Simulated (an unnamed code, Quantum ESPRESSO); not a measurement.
# Monolayer H-MoSe2: surface electronic structure, part 6 of 6

Wanted: the bands by layer, the work function or ionisation potential, and valence spectra of monolayer H-MoSe2.

What experiments report for this system:
- Band energy, valence band maximum at K minus that at Gamma: 0.44 eV (micro-ARPES; exfoliated monolayer, graphene cap, graphite support; 110 K; Monolayer on graphite with graphene cap; analyzer energy resolution about 50 meV). “Determination of band offsets, hybridization, and exciton binding in 2D semiconductor heterostructures”, 2017, pmc:5298850.
- Spin–orbit splitting, valence band splitting at K: 180 meV (ARPES (earlier work); monolayer MoSe2; rounded literature value quoted for comparison). Quoted in “Electronic Structure, Surface Doping, and Optical Response in Epitaxial WSe2 Thin Films”, 2016, arxiv:1603.06308.
- Band energy, STS feature V4 (band 3 near Gamma), depth below VBM: 1.42 eV (STS dI/dV peak; MBE ~0.8 ML film on epitaxial bilayer graphene; 5 K; STS peak assigned to band 3 by comparison with ARPES, whose printed band 3 value (1.08 eV) does not match). “Observation of giant bandgap renormalization and excitonic effects in a monolayer transition metal dichalcogenide semiconductor”, 2014, arxiv:1404.2331.

The unnamed code and Quantum ESPRESSO 7.5; DFT, PBEsol, plane-wave PAW, default files, scalar-relativistic (the session's first sound run).

So far, gap on the k-mesh (eV): step 2 (relaxing the atoms, PBEsol) 1.59; step 3 (layer-resolved bands, DOS and potential, PBEsol) 1.59; step 4 (with spin–orbit coupling, PBEsol spin-orbit) 1.50; step 5 (the same cell in Quantum ESPRESSO) 1.59.

## (8) Quantum ESPRESSO: bands

Level of this step: DFT, PBEsol, plane waves, ultrasoft GBRV pseudopotentials, scalar-relativistic (Quantum ESPRESSO).

The bands are solved at chosen points on the fixed potential, and their plane-wave coefficients give each state's share by layer.

bands.in

```
&control
  calculation = 'bands'
  prefix = 'pes'
  outdir = './tmp'
  pseudo_dir = './pp'
  verbosity = 'high'
/
&system
  ibrav = 0
  nat = 3
  ntyp = 2
  ecutwfc = 40.0
  ecutrho = 200.0
  occupations = 'smearing'
  nbnd = 21
  smearing = 'fd'
  degauss = 0.00147
/
&electrons
  conv_thr = 3e-09
  mixing_beta = 0.3
  electron_maxstep = 120
  mixing_mode = 'local-TF'
  diago_full_acc = .true.
/
ATOMIC_SPECIES
Se 78.9710 se_pbesol_v1.uspp.F.UPF
Mo 95.9500 mo_pbesol_v1.uspp.F.UPF
CELL_PARAMETERS angstrom
 3.235761077 -0.000000000 -0.000000000
 -1.617880538 2.802251293 0.000000000
 -0.000000000 0.000000000 18.225535999
ATOMIC_POSITIONS crystal
Se -0.000000000 -0.000000000 0.591648144
Mo 0.333333333 0.666666667 0.499939777
Se -0.000000000 -0.000000000 0.408234745
K_POINTS crystal
48
 0.33333333 0.33333333 0.00000000 1
 0.31666667 0.31666667 0.00000000 1
 0.30000000 0.30000000 0.00000000 1
 0.28333333 0.28333333 0.00000000 1
 0.26666667 0.26666667 0.00000000 1
 0.25000000 0.25000000 0.00000000 1
 ! [... 40 more points ...]
 0.36666667 0.26666667 0.00000000 1
 0.35000000 0.30000000 0.00000000 1
```

Run with:

```sh
$ OMP_NUM_THREADS=1 mpirun -n 4 pw.x -nk 4 -in bands.in > bands.out
```

Numbers of over 12 decimals in the logs are rounded to 6 here.

The program printed:

```text
[banner, memory and clock lines left out]
Program PWSCF v.7.5 starts

          URL

     Atomic positions and unit cell read from directory:
     ./tmp/pes.save/

     Message from routine setup:
     using ibrav=0 with symmetry is DISCOURAGED, use correct ibrav instead

     G-vector sticks info

     bravais-lattice index     =            0
     lattice parameter (alat)  =       6.1147  a.u.
     unit-cell volume          =    1115.2197 (a.u.)^3
     number of atoms/cell      =            3
     number of atomic types    =            2
     number of electrons       =        26.00
     number of Kohn-Sham states=           21
     kinetic-energy cutoff     =      40.0000  Ry
     charge density cutoff     =     200.0000  Ry
     Exchange-correlation= SLA  PW   PSX  PSC
                           (   1   4  10   8   0   0   0)

     celldm(1)=   6.114702  celldm(2)=   0.000000  celldm(3)=   0.000000
     celldm(4)=   0.000000  celldm(5)=   0.000000  celldm(6)=   0.000000

     crystal axes: (cart. coord. in units of alat)
               a(1) = (   1.000000  -0.000000  -0.000000 )
               a(2) = (  -0.500000   0.866025   0.000000 )
               a(3) = (  -0.000000   0.000000   5.632535 )

     reciprocal axes: (cart. coord. in units 2 pi/alat)
               b(1) = (  1.000000  0.577350  0.000000 )
               b(2) = (  0.000000  1.154701  0.000000 )
               b(3) = (  0.000000  0.000000  0.177540 )

     PseudoPot. # 1 for Se read from file:
     ./pp/se_pbesol_v1.uspp.F.UPF
     Pseudo is Ultrasoft + core correction, Zval =  6.0
     Generated by new atomic code, or converted to UPF format
     Using radial grid of  877 points,  6 beta functions with:
                l(1) =   0
                l(2) =   0
                l(3) =   1
                l(4) =   1
                l(5) =   2
                l(6) =   2
     Q(r) pseudized with  8 coefficients,  rinner =    1.300   1.300   1.300
                                                       1.300   1.300

     PseudoPot. # 2 for Mo read from file:
     ./pp/mo_pbesol_v1.uspp.F.UPF
     Pseudo is Ultrasoft + core correction, Zval = 14.0
     Generated by new atomic code, or converted to UPF format
     Using radial grid of  889 points,  6 beta functions with:
                l(1) =   0
                l(2) =   0
                l(3) =   1
                l(4) =   1
                l(5) =   2
                l(6) =   2
     Q(r) pseudized with  6 coefficients,  rinner =    1.000   1.000   1.000
                                                       1.000   1.000

     atomic species   valence    mass     pseudopotential
     Se                6.00    78.97100     Se( 1.00)
     Mo               14.00    95.95000     Mo( 1.00)

      6 Sym. Ops. (no inversion) found

                                    s                        frac. trans.

      isym =  1     identity

 cryst.   s( 1) = (     1          0          0      )
                  (     0          1          0      )
                  (     0          0          1      )

 cart.    s( 1) = (  1.0000000  0.0000000  0.0000000 )
                  (  0.0000000  1.0000000  0.0000000 )
                  (  0.0000000  0.0000000  1.0000000 )

      isym =  2     120 deg rotation - cryst. axis [0,0,1]

 cryst.   s( 2) = (     0          1          0      )
                  (    -1         -1          0      )
                  (     0          0          1      )

 cart.    s( 2) = ( -0.5000000 -0.8660254  0.0000000 )
                  (  0.8660254 -0.5000000  0.0000000 )
                  (  0.0000000  0.0000000  1.0000000 )

      isym =  3     120 deg rotation - cryst. axis [0,0,-1]

 cryst.   s( 3) = (    -1         -1          0      )
                  (     1          0          0      )
                  (     0          0          1      )

 cart.    s( 3) = ( -0.5000000  0.8660254  0.0000000 )
[...]
isym =  4     inv. 180 deg rotation - cart. axis [1,0,0]

 cryst.   s( 4) = (    -1          0          0      )
[...]
cart.    s( 4) = ( -1.0000000  0.0000000  0.0000000 )
[...]
isym =  5     inv. 180 deg rotation - cryst. axis [0,1,0]

 cryst.   s( 5) = (     1          1          0      )
[...]
cart.    s( 5) = (  0.5000000  0.8660254  0.0000000 )
[...]
(  0.0000000  0.0000000  1.0000000 )

      isym =  6     inv. 180 deg rotation - cryst. axis [1,1,0]

 cryst.   s( 6) = (     0         -1          0      )
                  (    -1          0          0      )
                  (     0          0          1      )

 cart.    s( 6) = (  0.5000000 -0.8660254  0.0000000 )
                  ( -0.8660254 -0.5000000  0.0000000 )
                  (  0.0000000  0.0000000  1.0000000 )

   Cartesian axes

     site n.     atom                  positions (alat units)
         1        Se     tau(   1) = (   0.0000000   0.0000000   3.3324786  )
         2        Mo     tau(   2) = (  -0.0000000   0.5773503   2.8159281  )
         3        Se     tau(   3) = (   0.0000000   0.0000000   2.2993963  )

   Crystallographic axes

     site n.     atom                  positions (cryst. coord.)
         1        Se     tau(   1) = (  0.0000000  0.0000000  0.5916481  )
         2        Mo     tau(   2) = (  0.3333333  0.6666667  0.4999398  )
[...]
number of k points=    48  Fermi-Dirac smearing, width (Ry)=  0.0015
                       cart. coord. in units 2pi/alat
        k(    1) = (   0.3333333   0.5773503   0.0000000), wk =   0.0416667
        k(    2) = (   0.3166667   0.5484828   0.0000000), wk =   0.0416667
        k(    3) = (   0.3000000   0.5196152   0.0000000), wk =   0.0416667
        k(    4) = (   0.2833333   0.4907477   0.0000000), wk =   0.0416667
        k(    5) = (   0.2666667   0.4618802   0.0000000), wk =   0.0416667
        k(    6) = (   0.2500000   0.4330127   0.0000000), wk =   0.0416667
        k(    7) = (   0.2333333   0.4041452   0.0000000), wk =   0.0416667
        k(    8) = (   0.2166667   0.3752777   0.0000000), wk =   0.0416667
        k(    9) = (   0.2000000   0.3464102   0.0000000), wk =   0.0416667
        k(   10) = (   0.1833333   0.3175426   0.0000000), wk =   0.0416667
[...]
cryst. coord.
[...]
k(   44) = (   0.4166667   0.1666667   0.0000000), wk =   0.0416667
        k(   45) = (   0.4000000   0.2000000   0.0000000), wk =   0.0416667
        k(   46) = (   0.3833333   0.2333333   0.0000000), wk =   0.0416667
        k(   47) = (   0.3666667   0.2666667   0.0000000), wk =   0.0416667
        k(   48) = (   0.3500000   0.3000000   0.0000000), wk =   0.0416667

     Dense  grid:    53261 G-vectors     FFT dimensions: (  27,  27, 160)

     Smooth grid:    38299 G-vectors     FFT dimensions: (  25,  25, 144)

     The potential is recalculated from file :
     ./tmp/pes.save/charge-density

     negative rho (up, down):  2.372E-03 0.000E+00
     Starting wfcs are   21 randomized atomic wfcs

     Band Structure Calculation
     Davidson diagonalization with overlap

     Computing kpt #:     1  of    12 on this pool

     Computing kpt #:     2  of    12 on this pool

     Computing kpt #:     3  of    12 on this pool

     Computing kpt #:     4  of    12 on this pool

     Computing kpt #:     5  of    12 on this pool

     Computing kpt #:     6  of    12 on this pool

     Computing kpt #:     7  of    12 on this pool

     Computing kpt #:     8  of    12 on this pool

     Computing kpt #:     9  of    12 on this pool

     Computing kpt #:    10  of    12 on this pool

     Computing kpt #:    11  of    12 on this pool

     Computing kpt #:    12  of    12 on this pool

     ethr =  1.15E-11,  avg # of iterations = 81.2

     End of band structure calculation

          k = 0.3333 0.5774 0.0000 (  4806 PWs)   bands (ev):

   -60.3193 -34.5668 -34.5297 -34.5030 -11.8561 -11.8351  -4.9732  -4.4216
    -3.8556  -3.1089  -2.7870  -1.9087   0.3319   2.0190   2.8485   3.6166
     5.0437   7.0645   7.1596   9.3168  10.2492

          k = 0.3167 0.5485 0.0000 (  4780 PWs)   bands (ev):

   -60.3194 -34.5717 -34.5231 -34.5032 -11.8678 -11.8422  -4.9573  -4.5029
    -3.7527  -3.0995  -2.8000  -1.8838   0.3069   2.0461   2.8639   3.5810
     5.0217   6.9446   7.3448   9.2535  10.0679

          k = 0.3000 0.5196 0.0000 (  4800 PWs)   bands (ev):

   -60.3199 -34.5799 -34.5094 -34.5042 -11.9056 -11.8645  -4.9055  -4.6402
    -3.5478  -3.0737  -2.8376  -1.8091   0.2350   2.1175   2.9019   3.4744
     4.9616   6.9017   7.5844   9.0820   9.6605

          k = 0.2833 0.4907 0.0000 (  4788 PWs)   bands (ev):

   -60.3206 -34.5861 -34.5059 -34.4937 -11.9722 -11.9029  -4.8135  -4.7493
    -3.3501  -3.0090  -2.8892  -1.6942   0.1320   2.2045   2.9495   3.3138
     4.8754   6.9639   7.8323   8.8463   9.2154

          k = 0.2667 0.4619 0.0000 (  4778 PWs)   bands (ev):

   -60.3217 -34.5885 -34.5083 -34.4774 -12.0680 -11.9572  -4.8082  -4.6797
    -3.2495  -2.9406  -2.8450  -1.5527   0.0187   2.2678   2.9921   3.1333
     4.7780   7.1098   8.0433   8.5741   8.8241

          k = 0.2500 0.4330 0.0000 (  4786 PWs)   bands (ev):

[...]
4.6844   7.3060   8.0422   8.2774   8.6170

          k = 0.2333 0.4041 0.0000 (  4762 PWs)   bands (ev):

[...]
4.6061   7.4431   7.8709   7.9641   8.4641

          k = 0.2167 0.3753 0.0000 (  4776 PWs)   bands (ev):

[...]
4.5462   7.2450   7.6433   7.9855   8.2173

          k = 0.2000 0.3464 0.0000 (  4760 PWs)   bands (ev):

[...]
4.4986   6.9199   7.3241   7.8612   8.3290

          k = 0.1833 0.3175 0.0000 (  4754 PWs)   bands (ev):

[...]
4.4514   6.5942   7.0137   7.5757   8.6167

[...]
k = 0.4167 0.4330 0.0000 (  4778 PWs)   bands (ev):

[...]
4.5310   6.2412   8.7458   8.9287   9.2138

          k = 0.4000 0.4619 0.0000 (  4782 PWs)   bands (ev):

[...]
4.6933   6.3773   8.6174   8.8667   9.3418

          k = 0.3833 0.4907 0.0000 (  4784 PWs)   bands (ev):

[...]
-3.4922  -2.8215  -2.7554  -1.7807   0.1956   2.1989   3.0440   3.3901
     4.8377   6.5327   8.1649   9.0015   9.6070

          k = 0.3667 0.5196 0.0000 (  4786 PWs)   bands (ev):

   -60.3198 -34.5841 -34.5068 -34.5039 -11.8929 -11.8585  -4.9256  -4.6932
    -3.5812  -2.9955  -2.8139  -1.8387   0.2578   2.1118   2.9304   3.5029
     4.9500   6.7066   7.7437   9.1417   9.8753

          k = 0.3500 0.5485 0.0000 (  4782 PWs)   bands (ev):

   -60.3194 -34.5725 -34.5225 -34.5032 -11.8662 -11.8414  -4.9598  -4.5122
    -3.7530  -3.0910  -2.7966  -1.8879   0.3101   2.0450   2.8674   3.5851
     5.0202   6.8971   7.3873   9.2631  10.1205

     XML data file, pseudopotentials, collected wavefunctions

```

A(k,E), total over k along the path and E. Zero: valence-band maximum.

Values in eV⁻¹, 12 rows by 16 columns, each cell a mean:
```
0.27 0.39 0.86 0.95 0.96 0.63 1.02 0.67 0.84 0.99 1.01 1.50 1.71 1.68 0.64 0.27
1.56 1.78 1.39 0.72 1.14 2.98 3.36 3.45 2.07 1.40 1.06 0.62 0.76 1.14 1.87 1.57
1.19 1.15 1.49 2.09 1.93 0.59 0.14 0.22 1.22 1.60 1.84 1.74 1.37 1.14 1.04 1.17
0.18 0.11 0.20 0.30 0.14 0.09 0.08 0.08 0.10 0.14 0.12 0.10 0.09 0.09 0.11 0.18
0.95 0.69 0.22 0.16 0.21 0.36 0.43 0.41 0.26 0.13 0.12 0.20 0.35 0.72 0.89 0.95
0.12 0.40 1.30 1.90 1.93 2.17 2.49 2.44 1.99 1.91 1.89 1.81 1.68 0.74 0.19 0.12
0.82 0.98 1.02 1.08 1.68 2.00 2.73 2.27 1.90 1.92 1.37 1.07 1.00 1.53 1.12 0.80
1.21 1.26 1.01 1.13 1.74 1.55 0.46 1.00 1.79 0.58 0.81 1.03 1.05 1.05 1.71 1.28
1.85 1.82 1.96 1.90 0.63 0.09 0.07 0.07 0.24 1.58 1.49 1.00 0.98 1.02 1.20 1.79
1.39 1.43 1.47 1.01 0.71 0.14 0.07 0.09 0.38 0.94 1.17 1.06 0.93 0.86 0.77 1.35
0.86 0.62 0.23 0.09 0.33 0.89 0.93 0.92 0.65 0.14 0.39 0.98 1.07 1.17 1.30 0.90
0.05 0.04 0.03 0.03 0.03 0.04 0.06 0.05 0.03 0.03 0.03 0.07 0.16 0.11 0.06 0.05
```
Columns: k along the path (Å⁻¹) from 0 to 3.06; rows upwards: E (eV) from -7.01 to 4.30.

Peaks of A(k,E) at the labelled points: for each region the eleven nearest the zero at most, each over 6 % of that point's highest, and the highest may be left out; weight and spread sum the levels within three half widths or 0.3 eV, so near peaks share levels. Peaks of the spectral function, the first 40 of 77 rows:

```tsv
point	weight on	E (eV)	A (1/eV)	weight near the peak	rms spread of levels (eV)
K	total	-5.31	3.31	1	0
K	total	-4.75	3.419	1	0
K	total	-4.19	3.393	1	0
K	total	-3.43	3.567	1	0
K	total	-3.11	3.536	1	0
K	total	-2.23	3.254	1	0
K	total	0.01	3.204	1	0
K	total	1.69	3.263	1	0
K	total	2.51	3.271	1	0
K	total	3.29	3.269	1	0
K	top	-5.31	0.893	0.267	0
K	top	-4.75	1.137	0.336	0
K	top	-4.19	1.034	0.305	0
K	top	-3.43	0.926	0.244	0
K	top	-3.11	1.395	0.411	0
K	top	-2.23	0.922	0.283	0
K	top	0.01	0.372	0.115	0
K	top	1.69	0.207	0.059	0
K	top	2.51	0.904	0.282	0
K	top	3.29	0.506	0.153	0
K	middle	-5.31	0.327	0.099	0
K	middle	-4.75	0.186	0.049	0
K	middle	-4.19	0.444	0.131	0
K	middle	-3.43	0.989	0.307	0
K	middle	-2.23	0.413	0.126	0
K	middle	0.01	1.91	0.6	0
K	middle	1.69	1.618	0.501	0
K	middle	2.51	0.702	0.205	0
K	middle	3.29	1.583	0.491	0
Γ	total	-5.65	3.188	1	0
Γ	total	-2.09	9.157	3	0.023
Γ	total	-1.05	6.527	2	0
Γ	total	-0.45	3.381	1	0
Γ	total	3.09	7.302	4	0.125
Γ	total	3.33	7.316	4	0.125
Γ	top	-5.65	0.663	0.208	0
Γ	top	-2.07	1.646	0.542	0.024
Γ	top	-1.05	1.137	0.346	0
Γ	top	-0.45	0.721	0.215	0
Γ	top	3.09	2.353	1.353	0.125
```

Levels are drawn here with a half width of 0.1 eV, so heights of A(k,E) don't compare between steps with other widths.

## (9) Cross-check between programs

Same cell, functional and SCF mesh; potentials, basis and cutoffs are each program's own. Levels count from each run's own zero.

```tsv
quantity	unnamed code	QE
ionisation potential, upper face (eV)	5.32	5.32
level at K (eV)	-2.25	-2.24
level at K (eV)	0.00	0.00
level at K (eV)	1.69	1.69
level at K (eV)	2.52	2.52
level at Γ (eV)	-2.10	-2.11
level at Γ (eV)	-2.06	-2.06
level at Γ (eV)	-1.06	-1.06
level at Γ (eV)	-0.46	-0.46
level at M (eV)	-2.04	-2.04
level at M (eV)	-0.78	-0.78
level at M (eV)	-0.51	-0.51
level at M (eV)	2.12	2.12
```

## (10) Summary of results

```yaml
ionisation_potential: 5.32 eV
electron_affinity_kohn_sham: 3.73 eV
```

What this shows: The valence top of monolayer H-MoSe2 lies 5.32 eV below the vacuum and the lowest empty level 3.73 eV without spin–orbit coupling (5.22 and 3.75 eV with it). The gap on the path is indirect, from K to a point between K and Γ; with spin–orbit coupling it is indirect, from K to a point between K and Γ, 1.47 eV. At 21.2 eV the valence spectrum has its highest listed peaks within 10.8 eV at 0.7 eV (Mo 4d), 1.6 eV (Se 4p), 3.1 eV (Se 4p), 3.8 eV (Se 4p) and 5.0 eV (Se 4p). At 1486.7 eV the valence spectrum has its highest listed peaks within 13 eV at 0.7 eV (Mo 4d), 1.6 eV (Se 4p), 3.1 eV (Se 4p), 3.8 eV (Se 4p) and 12.6 eV (Se 4s). The shell named is the one with most of the intensity, cross sections included, not always the one with most states there. In the main run, from 1486.7 eV towards hard X-rays the Se 4s share grows by 37 points, as its cross section falls more slowly with photon energy than those of the shells it gains on. With spin-orbit coupling on, the ionisation potential moves from 5.32 to 5.22 eV. The plane-wave programs agree on the ionisation potential, upper face to 0.01 eV. Over the 12 levels in this table, those of QE differ from the unnamed code's by 0.001 eV on average and 0.005 eV at most, matching each to the nearest level within 0.3 eV. Against experiment, the valence top at K less that at Γ, with spin–orbit coupling, is 0.53 eV here and 0.44 eV measured (“Determination of band offsets, hybridization, and exciton binding in 2D semiconductor heterostructures”, 2017, pmc:5298850), 0.09 eV higher in the calculation. Against experiment, the spin–orbit splitting of the valence top at K is 0.18 eV here and 0.18 eV measured (quoted in “Electronic Structure, Surface Doping, and Optical Response in Epitaxial WSe2 Thin Films”, 2016, arxiv:1603.06308), alike to 0.05 eV. Where the k-mesh misses a band edge that the path finds, ionisation potential and affinity are moved to the path's edges (step: soc). The affinity uses the Kohn–Sham gap, which is too small, so the true affinity is lower and the true ionisation potential usually higher.

[Logs are printed without paths, hosts, clocks, repeated set-up lines and the standing remarks that a program may print on its own settings, such as how far it seeks lower states.]

[Hosts, paths, dates, database ids (printed as entryN), source tags and the programs' standing remarks are cut or masked in the printed files.]

[Maps of the electrostatic potential energy from the unnamed code leave out the sawtooth potential of an applied field or a dipole correction, so their vacuum need not be flat; work functions include it.]
